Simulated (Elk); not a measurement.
# Optical spectrum of RbScS2, level by level, part 2 of 2

Settings are changed, step by step, from a base run on RbScS2.

Elk 11.2.3 (patched build); DFT, LDA, all-electron APW+lo, Dirac cores, scalar-relativistic bands, independent-particle optical response without local fields.

So far. Step 7 (Functional PBE): ε∞ goes from 6.63 to 6.19, at about the same cost with the bands' step included (this step alone took 2.8 s, against 2.7 s). Step 8 (Ground state with TB-mBJ): With TB-mBJ the gap on the mesh is 2.57 eV, against 1.56 eV in the first ground state.

### Step 9. Functional TB-mBJ

TB-mBJ opens gaps towards measured values at semilocal cost, and tends to narrow the bands.

This step: DFT, mBJ, all-electron APW+lo, Dirac cores, scalar-relativistic bands, independent-particle optical response without local fields (Elk 11.2.3 (patched build)).

Contents of elk.in:

```
tasks
  121

optcomp
  1 1
  3 3

xctype
  100 208 12

metagga
  .true.

nempty
  9

lorbcnd
  .true.

rgkmax
  7.0

swidth
  0.0055124

wplot
  400 100 0
  0.0 0.58799

sppath
  './'

avec
  3.618731042377 2.089275341441 14.271211693174
  -3.618731042377 2.089275341441 14.271211693174
  0.000000000000 -4.178550682883 14.271211693174

atoms
  3
  'Rb.in'
  1
  0.000000000000 0.000000000000 0.000000000000   0.000 0.000 0.000
  'Sc.in'
  1
  0.500000000000 0.500000000000 0.500000000000   0.000 0.000 0.000
  'S.in'
  2
  0.771890000000 0.771890000000 0.771890000000   0.000 0.000 0.000
  0.228110000000 0.228110000000 0.228110000000   0.000 0.000 0.000

ngridk
  8 8 8
```

The run is started by

```console
> OMP_NUM_THREADS=4 elk
```

Log:

```text
┌─────────────────────────────────┐
│ Elk code version 11.2.3 started │
└─────────────────────────────────┘

Info(readinput): parameters set by metagga option
 lmaxi : 2
 gmaxvr :    16.00000000
 nrmtscf :    3.000000000
 msmgmt : 4
 epspot :    1000000.000
 epsengy :   0.1000000000E-05
 rminall :   0.1000000000E-04

┌────────────────────┐
│ Current task : 121 │
└────────────────────┘

Info(dielectric):
 dielectric tensor written to EPSILON_ij.OUT
 optical conductivity written to SIGMA_ij.OUT
 for components
  i = 1, j = 1
  i = 3, j = 3

┌──────────────────┐
│ Elk code stopped │
└──────────────────┘
```

Wall time 3.2 s (4 threads of Arm Neoverse V1, shared host); peak memory 0.14 GiB.

Numbers from this step:

```
electronic dielectric constant ε∞, mean over x, y and z (by symmetry where fewer were run) : 4.959
```

TB-mBJ gaps from this build of Elk lie 0.1 to 0.25 eV off published all-electron values in test cases.

The Im ε, E ∥ x has structure finer than the step of the table below, so its rows give means over 0.5 eV, whole bins alone (the curve runs from 0 to 16.0 eV). Peaks (eV: height): base run 2.68: 8.62, 4.96: 7.12, 7.32: 4.11; functional TB-mBJ 3.60: 5.87, 4.84: 8.54, 8.88: 3.64.

The runs together, line E ∥ x. Im ε, E ∥ x against photon energy; means over each step:

| photon energy (eV) | base run | functional TB-mBJ |
| --- | --- | --- |
| 0.5 | 0.0617 | 0.0240 |
| 1.0 | 0.148 | 0.0527 |
| 1.5 | 0.323 | 0.0936 |
| 2.0 | 1.05 | 0.167 |
| 2.5 | 6.09 | 0.355 |
| 3.0 | 6.96 | 1.59 |
| 3.5 | 5.01 | 4.99 |
| 4.0 | 5.28 | 4.39 |
| 4.5 | 6.66 | 5.59 |
| 5.0 | 6.81 | 7.74 |
| 5.5 | 6.18 | 5.96 |
| 6.0 | 5.52 | 4.36 |
| 6.5 | 3.20 | 2.79 |
| 7.0 | 3.29 | 1.98 |
| 7.5 | 3.91 | 1.86 |
| 8.0 | 2.99 | 1.79 |
| 8.5 | 2.83 | 2.93 |
| 9.0 | 2.79 | 3.28 |
| 9.5 | 2.72 | 2.72 |
| 10.0 | 2.55 | 2.99 |
| 10.5 | 1.99 | 2.85 |
| 11.0 | 2.05 | 2.49 |
| 11.5 | 1.86 | 2.09 |
| 12.0 | 1.79 | 2.17 |
| 12.5 | 1.62 | 1.80 |
| 13.0 | 1.45 | 1.63 |
| 13.5 | 1.46 | 1.53 |
| 14.0 | 1.50 | 1.31 |
| 14.5 | 1.79 | 1.08 |
| 15.0 | 1.48 | 0.923 |
| 15.5 | 1.18 | 0.907 |

ε∞ goes from 6.63 to 4.96, at 3.8 times the base run's time with the bands' step included (this step alone took 3.2 s, against 2.7 s).

### Step 10. RPA with local fields, TB-mBJ

This step: DFT, mBJ, all-electron APW+lo, Dirac cores, scalar-relativistic bands, RPA, optical limit (Elk 11.2.3 (patched build)).

elk.in, as its differences from that of step 9:

```diff
@@ -1,3 +1,9 @@
 tasks
-  121
+  320
+
+fxctype
+  1
+
+gmaxrf
+  2.0
```

The run is started by

```console
> OMP_NUM_THREADS=4 elk
```

Log:

```text
┌─────────────────────────────────┐
│ Elk code version 11.2.3 started │
└─────────────────────────────────┘

Info(readinput): parameters set by metagga option
 lmaxi : 2
 gmaxvr :    16.00000000
 nrmtscf :    3.000000000
 msmgmt : 4
 epspot :    1000000.000
 epsengy :   0.1000000000E-05
 rminall :   0.1000000000E-04

┌────────────────────┐
│ Current task : 320 │
└────────────────────┘
```

It took 11 min on 4 threads; peak memory 0.4 GiB.

The run was cut off at its time limit.

### Step 11. Bootstrap kernel, TB-mBJ

The bootstrap kernel takes its long-range strength from the dielectric function itself, with no typed parameter.

This step: DFT, mBJ, all-electron APW+lo, Dirac cores, scalar-relativistic bands, linear-response TDDFT with the bootstrap kernel, optical limit (Elk 11.2.3 (patched build)).

elk.in, as its differences from that of step 10:

```diff
@@ -4,3 +4,3 @@
 fxctype
-  1
+  210
```

The run is started by

```console
> OMP_NUM_THREADS=4 elk
```

Log:

```text
┌─────────────────────────────────┐
│ Elk code version 11.2.3 started │
└─────────────────────────────────┘

Info(readinput): parameters set by metagga option
 lmaxi : 2
 gmaxvr :    16.00000000
 nrmtscf :    3.000000000
 msmgmt : 4
 epspot :    1000000.000
 epsengy :   0.1000000000E-05
 rminall :   0.1000000000E-04

Info(elk): several copies of Elk may be running in this path
(this could be intentional, or result from a previous crash,
 or arise from an incorrect MPI compilation)

┌────────────────────┐
│ Current task : 320 │
└────────────────────┘
```

Wall time 11 min (4 threads); peak memory 0.41 GiB.

The run was cut off at its time limit.

### Step 12. Cost and result

Missteps, static runs and runs along another axis are left out of this table.

Times include the step that made the bands; memory is that of the last step alone.

Times are for 4 threads of Arm Neoverse V1, shared host. Results by setting:

| no. | run | electronic dielectric constant ε∞, mean over x, y and z (by symmetry where fewer were run) | time | memory (GiB) |
| --- | --- | --- | --- | --- |
| 1 | independent particles | 6.629 | 42 s | 0.07 |
| 2 | RPA with local fields | 5.628 | 11 min | 0.37 |
| 3 | bootstrap kernel | 6.225 | 11 min | 0.33 |
| 4 | functional PBE | 6.187 | 45 s | 0.07 |
| 5 | functional TB-mBJ | 4.959 | 2.6 min | 0.14 |

### Step 13. Summary of results

```yaml
electronic_dielectric_constant_eps_infinity_mean_over_x_y_and_z_by_symmetry_where_fewer_were_run_independent_particles: 6.63
```

In words: ε∞ moves most in “functional TB-mBJ” (-25 %), “RPA with local fields” (-15 %) and “functional PBE” (-7 %). On the mesh the gap is 1.56 eV and the least direct gap 2.34 eV, so on this mesh the band edges lie at different points. With PBE the gap on the mesh is 1.74 eV, against 1.56 eV in the first ground state. With TB-mBJ the gap on the mesh is 2.57 eV, against 1.56 eV in the first ground state. Across the runs of step 12 the electronic dielectric constant ε∞, mean over x, y and z (by symmetry where fewer were run) runs from 4.96 (functional TB-mBJ) to 6.63 (independent particles), while the wall time spans a factor of 15. In the base spectrum excitons and phonon-assisted transitions are missing, and so are local fields; LDA gaps are as a rule too small, which pulls the onset down and ε∞ up. Long-range and bootstrap kernels model the attraction of electron and hole only roughly. In the base run the sum runs over mesh points 0.24 Å⁻¹ apart with no interpolation, so peaks are partly noise of the mesh and static values carry its error. Besides steps told in other documents, this task had 2 steps that ran out of time; those not told in a step above aren't shown.

[Machine, clock and banner lines and Python warnings are left out of the logs.]

[Logs are printed without paths, hosts, clocks, repeated set-up lines and the standing remarks that a program may print on its own settings, such as how far it seeks lower states.]

[Hosts, paths, dates, database ids (printed as entryN), source tags and the programs' standing remarks are cut or masked in the printed files.]
